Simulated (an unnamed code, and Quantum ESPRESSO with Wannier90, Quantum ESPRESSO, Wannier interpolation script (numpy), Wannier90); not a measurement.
**TiAg in the unnamed code and in Quantum ESPRESSO with Wannier90**

The same cell of TiAg goes through two programs. Which numbers are robust?

Calculated with the unnamed code, and Quantum ESPRESSO with Wannier90; PBEsol, plane waves, spinors with spin–orbit coupling; Wannier interpolation.

## 1. Set-up

Symmetry: P4/mmm, No. 123, tetragonal system. Conventional cell: a = 2.902 Å, b = 2.902 Å, c = 4.077 Å, α = 90.00°, β = 90.00°, γ = 90.00°. Nearest to Ti lie 8 Ag at 2.89 Å and 4 Ti at 2.90 Å. Nearest to Ag lie 8 Ti at 2.89 Å and 4 Ag at 2.90 Å. Farther neighbours are not listed.

The cell is taken from the Crystallography Open Database. 

## 2. Self-consistent run, the unnamed code

Without spin–orbit coupling the anomalous Hall conductivity of a collinear magnet vanishes, so the run uses two-component states. It also sets the energy scale for the windows of the Wannier step. With the coupling on, the direction of the moments lowers the symmetry and decides which components may be finite. A path through the zone is solved too, as a test for the model.

Starting order: parallel moments, majority spin along (0.00, 0.00, 1.00).

input.yaml

```yaml
crystal:
  lattice:
    - [2.902, 0.0, 0.0]
    - [0.0, 2.902, 0.0]
    - [0.0, 0.0, 4.077]
  atoms:
    - { symbol: Ti, position: [0.5, 0.5, 0.5], spin: 1.0, spin_axis: [0.0, 0.0, 1.0] }
    - { symbol: Ag, position: [0.0, 0.0, 0.0] }
kpoints:
  mp_grid: { grid: [7, 7, 5] }
  band_path:
    path:
      - [0.0, 0.0, 0.0]
      - [0.0, 0.5, 0.0]
      - [0.5, 0.5, 0.0]
      - [0.0, 0.0, 0.0]
      - [0.0, 0.0, 0.5]
      - [0.0, 0.5, 0.5]
    npoints: 15
scf:
  occupations: { method: fermi_dirac, width: 0.05 }
  n_extra_bands: 23
  max_iter: 120
hamiltonian:
  xc: pbesol
  pseudopotentials: { kind: nc_fr }
magnetization:
  noncollinear: true
  spin_orbit: true
basis:
  ecutwfc: 910.0
output:
  write_bands: true
  eigenvalues: true
checkpoint:
  write: ck
```

Started as:

```
dft run input.yaml --threads 2 --pin off --max-ram 6144MiB --backend cpu --events-out ev --progress --plain --runs-dir out
```

Numbers of over 12 decimals in the logs are rounded to 6 here.

Output:

```text
Warning: basis.ecutwfc = 910 eV is below the records' recommended 1142.878222 eV, and the density's cutoff is lower with it unless basis.ecutrho_ratio is high enough to keep the records' density cutoff: compare with a run at a higher cutoff
scf.n_extra_bands = 23 over 31 filled bands (N_el = 31.0): the run solves 54 bands
Engine: dft, aarch64-unknown-linux-gnu
Pseudopotentials: kind: nc_fr
[...]
k-point 0: bands = [... 27 lower, 11.7236, 14.4008, 15.0964, 15.6418, 15.7745, 17.3081, 17.4839, 17.5218, ... 19 higher]
  k-point 1: bands = [... 27 lower, 11.7340, 14.2891, 14.2964, 14.7782, 15.5445, 16.5457, 17.0371, 17.2593, ... 19 higher]
  k-point 2: bands = [... 27 lower, 11.7509, 12.2524, 12.5734, 14.1268, 15.3885, 16.0342, 16.6898, 16.9165, ... 19 higher]
  k-point 29: bands = [... 27 lower, 13.9664, 14.1217, 14.4982, 14.6465, 15.0620, 16.9607, 17.6690, 18.0155, ... 19 higher]
[key lines of the parts left out:]
SCF converged after 16 iterations
Magnetization: |M| = 1.0319 μB,  M = (+0.0000, -0.0000, +1.0319) μB
Free energy (F): -5827.852457 eV
Fermi energy:    15.475568 eV
```

Wall time 44 s (2 threads of Arm Neoverse V2, shared host); peak memory 0.63 GiB; 87 s of CPU time.

Read from the output:

```
Fermi energy  : 15.48 eV
magnetization : 1.032 μB
```

The run ends ferromagnetic, in the typed pattern.

The cutoff lies under the one recommended for these potentials, to save time; total energies need not be converged at it.

## 3. Overlaps and projections

Hall sums need up to millions of k-points, far too many to solve directly. Wannier functions carry the Hamiltonian from a coarse mesh to any point. States in the frozen window are kept exactly on the mesh, and the wide outer window gives the s and p orbitals states to project on.

Trial orbitals: Ti 4s, Ti 4p, Ti 3d, Ag 5s, Ag 5p and Ag 4d (36 spinor functions). The windows are counted from the Fermi energy of the run before: outer to 37.4 eV above it, frozen to 3.0 eV.

input.yaml, the sections that differ from step 2:

```yaml
kpoints:
  mp_grid: { grid: [7, 7, 5] }
checkpoint:
  read: ck
  post_process_only: true
output:
  wannier:
    kmesh: [5, 5, 4]
    projections:
      - { species: Ti, l: s, shell: 4 }
      - { species: Ti, l: p, shell: 4 }
      - { species: Ti, l: d, shell: 3 }
      - { species: Ag, l: s, shell: 5 }
      - { species: Ag, l: p, shell: 5 }
      - { species: Ag, l: d, shell: 4 }
    seedname: w
    disentanglement: { window: [7.86, 52.86], frozen_window: [7.86, 18.48] }
# crystal, scf, hamiltonian, magnetization, basis: as in step 2
```

Output:

```text
[...]
Ti: the file doesn't list 4p, so it is added from the neutral free atom
Ag: the file doesn't list 5p, so it is added from the neutral free atom
[...]
Crystal: 2 atoms, lattice volume = 34.335 Å³
Basis set: ecut = 910 eV, 2141 PW (Γ)
Bands: 54, of which v1, the nominal top of the filled ones, is band 31 counted from 1 (30 counted from 0)
Symmetry: 8 space group operations + 8 with time reversal
[...]
--- Band table (eV; the first three rows and the last of 30) ---
  k-point 0: bands = [... 27 lower, 11.7236, 14.4008, 15.0964, 15.6418, 15.7745, 17.3081, 17.4839, 17.5218, ... 19 higher]
  k-point 1: bands = [... 27 lower, 11.7340, 14.2891, 14.2964, 14.7782, 15.5445, 16.5457, 17.0371, 17.2593, ... 19 higher]
  k-point 2: bands = [... 27 lower, 11.7509, 12.2524, 12.5734, 14.1268, 15.3885, 16.0342, 16.6898, 16.9165, ... 19 higher]
  k-point 29: bands = [... 27 lower, 13.9664, 14.1217, 14.4982, 14.6465, 15.0620, 16.9607, 17.6690, 18.0155, ... 19 higher]
[key lines of the parts left out:]
Magnetization: |M| = 1.0319 μB,  M = (-0.0000, -0.0000, +1.0319) μB
Free energy (F): -5827.852457 eV
Fermi energy:    15.475568 eV
```

It took 1.7 min on 2 threads; peak memory 1.3 GiB; 3.3 min of CPU time.

The run warns that some states missed the solver's threshold; the test on the path below shows whether that reached the model.

The run wrote the overlaps, projections and energies for the next step.

## 4. Sums over the zone

The Berry curvature peaks sharply where spin–orbit coupling splits states near the Fermi energy, so the sum is repeated on finer meshes, and a temperature smooths the occupation step.

A script picks the subspace from the projections, lowers the spread by a short descent, and takes spin and orbital operators from the orthonormalised projections. Pairs of states closer than 0.02 eV are damped in the spin and orbital sums (the key broadening serves the optics alone). Meshes are rounded to multiples of the Wannier mesh, and the results are averaged over the point group, which imposes its zeros and equalities. The tops of the windows are set anew from the energies on the Wannier mesh. The key l_leaves_out drops the listed p shells from the orbital operator. Vectors are given as (σ_yz, σ_zx, σ_xy). The axis is that of the majority spin, which the programs print as a positive magnetization (up less down electrons); the magnetic moment of electrons points against their spin, so papers that count along it give the other sign.

berry.in

```
seed = w
model = projections
fermi_energy = 15.47557
temperature = 300
threads = 2
electrons = 15
moments = -0.000 -0.000 0.671  -0.000 -0.000 0.073
meshes = 20 20 16  45 45 36  70 70 56
reduce_mesh = true
outer_window = 7.86 52.59
frozen_window = 7.86 18.48
subspace_iterations = 15
spread_steps = 150
start = atomic
l_leaves_out = 2 5  # p shells of the metals
broadening = 0.2
plane = -0.0 -0.5 -0.5  0 1 0  0 0 1
plane_points = 61
node_window = 0.2
node_mesh = 14
tight_binding_limit = true
bands_file = bands.tsv
path = 0 0 0  0 0.5 0  0.5 0.5 0  0 0 0  0 0 0.5  0 0.5 0.5
check_window = 1.5
```

Started as:

```
python berry.py berry.in
```

Output:

```text
Wannier interpolation of Berry-phase quantities

 bands 88, functions 36, k-points 100 (5 5 4), neighbours 6
 states in the outer window: 61 to 71; frozen: 19 to 24
 subspace: Omega_I = 28.6031 A^2 after 15 iterations; least singular value of the projections 5.51e-02; spread descent 45 steps; share on the trial orbitals 0.9896
 total spread 46.5521 A^2
   n      centre (A)                     spread (A^2)
   1    1.4510    1.4510    2.0385     1.8122
   2    1.4510    1.4510    2.0385     1.8155
   3    1.4510    1.4510    2.0385     2.1777
   4    1.4510    1.4510    2.0385     2.1864
   5    1.4510    1.4510    2.0385     2.2052
   6    1.4510    1.4510    2.0385     2.2249
[...]
sums are averaged over 16 operations of the point group (8 with time reversal)
 Fermi level of the model for 15 electrons at 300 K: 15.5378 eV (+62 meV from the typed one)

 bands on the path within 1.5 eV of the Fermi level: miss against the run's own, r.m.s. 14.9 meV, largest 110 meV (931 levels)
 model ready after 14 s

 anomalous Hall conductivity at the Fermi level (S/cm)
   mesh            T = 0: yz          zx          xy    |  T: yz          zx          xy       seconds   points summed
   20   20   16          0.0         0.0       129.1  |         0.0         0.0        55.1       7.9      6400
   45   45   36          0.0         0.0        34.8  |         0.0         0.0       -14.1       9.3      7500
   70   70   56          0.0         0.0       -12.5  |         0.0         0.0        -3.6      34.7     28800
 mesh 20 20 16: spin Hall z:xy x:yz y:zx      20.6     308.6     166.3; orbital    2477.6    2192.2    2053.2; Nernst   0.000   0.000   0.551
 mesh 45 45 36: spin Hall z:xy x:yz y:zx      -1.1     291.9     242.0; orbital    2495.0    2189.0    2085.2; Nernst   0.000   0.000   0.325
 mesh 70 70 56: spin Hall z:xy x:yz y:zx      -9.4     289.5     211.6; orbital    2493.0    2194.3    2085.2; Nernst   0.000   0.000   0.229
 without the off-diagonal position elements, mesh 45 45 36, at T:         0.0         0.0       -13.4
 largest part removed by the averaging on the shifted mesh 20 20 16 (noise of model and mesh): ahc 7, shc 82, ohc 67

 at the Fermi level, T = 300 K: states below 15.001, density of states 2.062 /eV a cell
 anomalous Nernst conductivity yz zx xy (A/(m K)):     0.000     0.000     0.229
 plasma energies xx yy zz (eV):    5.428    5.428    5.068
 spin moment of the model (muB):    0.000    0.000    0.948
 orbital moment about the atoms (muB):   0.0000   0.0000  -0.0121
 spin Hall conductivity ((hbar/e) S/cm); rows current, columns field
   x         0.0        0.0        0.0
             0.0        0.0      289.5
             0.0     -211.6        0.0
   y         0.0        0.0     -289.5
             0.0        0.0        0.0
           211.6        0.0        0.0
   z         0.0       -9.4        0.0
             9.4        0.0        0.0
             0.0        0.0        0.0
 orbital (atom-centred) Hall conductivity ((hbar/e) S/cm); rows current, columns field
   x         0.0        0.0        0.0
             0.0        0.0     2194.3
             0.0    -2085.2        0.0
   y         0.0        0.0    -2194.3
             0.0        0.0        0.0
          2085.2        0.0        0.0
   z         0.0     2493.0        0.0
         -2493.0        0.0        0.0
             0.0        0.0        0.0
[...]
curvature map on 61 x 61 points: largest |Omega| x y z (A^2)        0.0       45.9       11.9

 touching points of neighbouring bands within 0.2 eV: 40 found (11 s; the search isn't exhaustive)
    k (fractional)              lower band  E-EF (eV)  Chern number
   0.0129   0.0129   0.0777       15       0.091 line or unresolved
  -0.2642  -0.2862   0.0000       13       0.150 line or unresolved
  -0.0377  -0.0377  -0.0740       15       0.117 line or unresolved
  -0.2396  -0.2417  -0.1839       14      -0.083 line or unresolved
   0.2522   0.3093   0.0000       13       0.133 line or unresolved
   0.3093   0.2522   0.0000       13       0.133 line or unresolved
   0.1583  -0.4136  -0.5000       15      -0.101 line or unresolved
  -0.4136   0.1583  -0.5000       15      -0.101 line or unresolved
  -0.1860  -0.4023   0.0001       16       0.180 line or unresolved
  -0.4023  -0.1860   0.0001       16       0.180 line or unresolved
  -0.4265   0.1673   0.0000       15      -0.080 line or unresolved
   0.1673  -0.4265   0.0000       15      -0.080 line or unresolved
  -0.4164   0.1628   0.0000       16       0.022 line or unresolved
   0.1628  -0.4164   0.0000       16       0.022 line or unresolved
  -0.0272   0.0272  -0.0760       15       0.103 line or unresolved
   0.0271  -0.0271  -0.0760       15       0.103 line or unresolved
   0.4209   0.1795   0.0000       15      -0.010 line or unresolved
   0.1795   0.4209   0.0000       15      -0.010 line or unresolved
   0.2522  -0.3092   0.0000       13       0.133 line or unresolved
  -0.3092   0.2522   0.0000       13       0.133 line or unresolved
  -0.4267  -0.1668   0.0000       15      -0.083 line or unresolved
  -0.1668  -0.4267   0.0000       15      -0.083 line or unresolved
   0.0278   0.0278  -0.0759       15       0.103 line or unresolved
  -0.0342  -0.0342   0.0748       15       0.112 line or unresolved
   0.4022   0.1862  -0.0052       16       0.181 line or unresolved
   0.1862   0.4022  -0.0052       16       0.181 line or unresolved
  -0.2424  -0.2390  -0.1839       14      -0.083 line or unresolved
  -0.1880   0.4162  -0.0991       15       0.046 line or unresolved
   0.4162  -0.1880  -0.0991       15       0.046 line or unresolved
   0.3032  -0.2543   0.0000       13       0.137 line or unresolved
  -0.2543   0.3032   0.0000       13       0.137 line or unresolved
  -0.1939  -0.2049   0.0000       14       0.039 line or unresolved
  -0.3135  -0.2514   0.0000       13       0.132 line or unresolved
  -0.2514  -0.3135   0.0000       13       0.132 line or unresolved
  -0.1259   0.2186   0.0000       14      -0.026 line or unresolved
   0.2186  -0.1259   0.0000       14      -0.026 line or unresolved
  -0.2274  -0.2542   0.1839       14      -0.086 line or unresolved
   0.2549   0.2267   0.1839       14      -0.086 line or unresolved
   0.2267   0.2549   0.1839       14      -0.086 line or unresolved
   0.2376  -0.2437   0.1839       14      -0.083 line or unresolved

 done after 89 s
```

Elapsed: 89 s, on 2 threads; peak memory 0.43 GiB.

Counting electrons on the dense mesh moves the Fermi energy by +62 meV from the typed one; the mesh and smearing of the self-consistent run and the miss of the model all enter. All sums of the script use the moved value.

The model follows the run's bands within 1.5 eV of the Fermi energy to 15 meV r.m.s. and 110 meV at worst, inside the 50 and 400 meV that were set as limits.

On the meshes from coarse to fine the Hall conductivity along the spin axis at 300 K reads 55, -14 and -4 S/cm. The value is small, and the last step changes it by about 11.

On the meshes from coarse to fine the spin Hall component z:xy at 300 K reads 21, -1 and -9 (hbar/e) S/cm. The value is small, and the last step changes it by about 8.

T = 300 K, mesh [70, 70, 56]. Table of anomalous Hall conductivity, xy by shift of the Fermi energy, zero at the neutral filling:

```tsv
shift of the Fermi energy (eV)	anomalous Hall conductivity, xy (S/cm)
-1.50	-117
-1.35	-343
-1.20	-863
-1.05	-314
-0.95	580
-0.80	842
-0.65	108
-0.50	24.7
-0.35	-27.3
-0.20	-23.4
-0.05	13.4
0.00	-3.6
0.05	-9.4
0.20	2.9
0.35	88.3
0.50	106
0.65	126
0.80	-106
0.95	-69.3
1.05	-16.6
1.20	74.5
1.35	182
1.50	47.1
```

T = 300 K, mesh [70, 70, 56]. Spin Hall conductivity, z:xy against shift of the Fermi energy, zero at the neutral filling:

```tsv
shift of the Fermi energy (eV)	spin Hall conductivity, z:xy ((hbar/e) S/cm)
-1.50	80.6
-1.35	155
-1.20	439
-1.05	454
-0.95	430
-0.80	510
-0.65	202
-0.50	174
-0.35	94.2
-0.20	37.1
-0.05	5.9
0.00	-9.4
0.05	-22.6
0.20	-38.9
0.35	-22.1
0.50	-27.4
0.65	-28.5
0.80	10.8
0.95	-17.7
1.05	-67.9
1.20	-75
1.35	-23.2
1.50	-5.9
```

## 5. Self-consistent run, Quantum ESPRESSO

The second program starts from the same cell and the same pattern of moments (typed as fractions of the valence charge, somewhat larger).

Starting order: parallel moments, majority spin along (0.00, 0.00, 1.00).

scf.in

```
&control
  calculation = 'scf', prefix = 'w', outdir = './tmp', pseudo_dir = './pseudo'
/
&system
  ibrav = 0, nat = 2, ntyp = 2
  ecutwfc = 71
  occupations = 'smearing', smearing = 'fd', degauss = 0.003675
  nbnd = 55
  noncolin = .true., lspinorb = .true.
  starting_magnetization(1) = 0.125, angle1(1) = 0.0000, angle2(1) = 0.0000
/
&electrons
  conv_thr = 1e-09, mixing_beta = 0.4, mixing_mode = 'plain', electron_maxstep = 100
/
CELL_PARAMETERS angstrom
 2.90200000 0.00000000 0.00000000
 0.00000000 2.90200000 0.00000000
 0.00000000 0.00000000 4.07700000
ATOMIC_SPECIES
 Ti 1.0 Ti.upf
 Ag 1.0 Ag.upf
ATOMIC_POSITIONS crystal
 Ti 0.50000000 0.50000000 0.50000000
 Ag 0.00000000 0.00000000 0.00000000
K_POINTS automatic
 7 7 5 0 0 0
```

Started as:

```
OMP_NUM_THREADS=1 mpirun -n 2 pw.x -nk 2 -in scf.in > scf.out
```

Output:

```text
[excerpt: banner, timings and solver notes left out]
Program PWSCF v.7.5 starts
     bravais-lattice index     =            0
     lattice parameter (alat)  =       5.4840  a.u.
     unit-cell volume          =     231.7033 (a.u.)^3
     number of atoms/cell      =            2
     number of atomic types    =            2
     number of electrons       =        31.00
     number of Kohn-Sham states=           55
[...]
Called by *egterg:
     Called by h_psi:
     General routines
     Parallel routines
=------------------------------------------------------------------------------=
   JOB DONE.
=------------------------------------------------------------------------------=
=------------------------------------------------------------------------------=
   JOB DONE.
=------------------------------------------------------------------------------=
[key lines of the parts left out:]
total magnetization       =     0.00     0.00     1.03 Bohr mag/cell
!    total energy              =    -428.34342429 Ry
the Fermi energy is    15.4752 ev
convergence has been achieved in  12 iterations
```

This step gave:

```yaml
fermi_energy: 15.48 eV
magnetization: 0, 0, 1.03 μB
absolute_magnetization: 1.03 μB
```

The run ends ferromagnetic, in the typed pattern.

## 6. Non-self-consistent run

This interface needs every point of a uniform mesh, without symmetry, and many empty states for the outer window.

nscf.in

```
&control
  calculation = 'nscf', prefix = 'w', outdir = './tmp', pseudo_dir = './pseudo', verbosity = 'low'
/
&system
  ibrav = 0, nat = 2, ntyp = 2
  ecutwfc = 71
  occupations = 'smearing', smearing = 'fd', degauss = 0.003675
  nbnd = 90
  noncolin = .true., lspinorb = .true.
  starting_magnetization(1) = 0.125, angle1(1) = 0.0000, angle2(1) = 0.0000
  nosym = .true., noinv = .true.
/
&electrons
  conv_thr = 1e-09, mixing_beta = 0.4, mixing_mode = 'plain', electron_maxstep = 100, diago_full_acc = .true.
/
CELL_PARAMETERS angstrom
 2.90200000 0.00000000 0.00000000
 0.00000000 2.90200000 0.00000000
 0.00000000 0.00000000 4.07700000
ATOMIC_SPECIES
 Ti 1.0 Ti.upf
 Ag 1.0 Ag.upf
ATOMIC_POSITIONS crystal
 Ti 0.50000000 0.50000000 0.50000000
 Ag 0.00000000 0.00000000 0.00000000
K_POINTS crystal
100
 0.0000000000 0.0000000000 0.0000000000 0.01000000
 0.0000000000 0.0000000000 0.2500000000 0.01000000
 0.0000000000 0.0000000000 0.5000000000 0.01000000
 ... (the rest of the uniform mesh)
```

Started as:

```
OMP_NUM_THREADS=1 mpirun -n 2 pw.x -nk 2 -in nscf.in > nscf.out
```

Output:

```text
[excerpt: banner, timings and solver notes left out]
[banner, memory and clock lines left out]
     bravais-lattice index     =            0
     lattice parameter (alat)  =       5.4840  a.u.
     unit-cell volume          =     231.7033 (a.u.)^3
     number of atoms/cell      =            2
     number of atomic types    =            2
     number of electrons       =        31.00
     number of Kohn-Sham states=           90
     kinetic-energy cutoff     =      71.0000  Ry
     charge density cutoff     =     284.0000  Ry
[...]
new r_m :   0.4111 (alat units)  2.2547 (a.u.) for type    2
     The potential is recalculated from file :
     ./tmp/w.save/charge-density
     Starting wfcs are   40 randomized atomic wfcs +   50 random wfcs
     Band Structure Calculation
     End of band structure calculation
     Number of k-points >= 100: set verbosity='high' to print the bands.
     the Fermi energy is    15.5978 ev
     (compare with:    15.4752 eV, computed in scf)
     XML data file, pseudopotentials, collected wavefunctions
```

[end of part 1 of 2]

[Logs and program files are shortened in this print: banners, set-up blocks, solver, clock and traceback lines can be left out without a mark of their own.]

[Logs are printed without paths, hosts, clocks, repeated set-up lines and the standing remarks that a program may print on its own settings, such as how far it seeks lower states.]

[Hosts, paths, dates, database ids (printed as entryN), source tags and the programs' standing remarks are cut or masked in the printed files.]

[Where a cell is said to come from a database of computed structures, the database is the Materials Project.]

[Lattice constants of own cells that a recipe calls measured were typed without a cited source.]
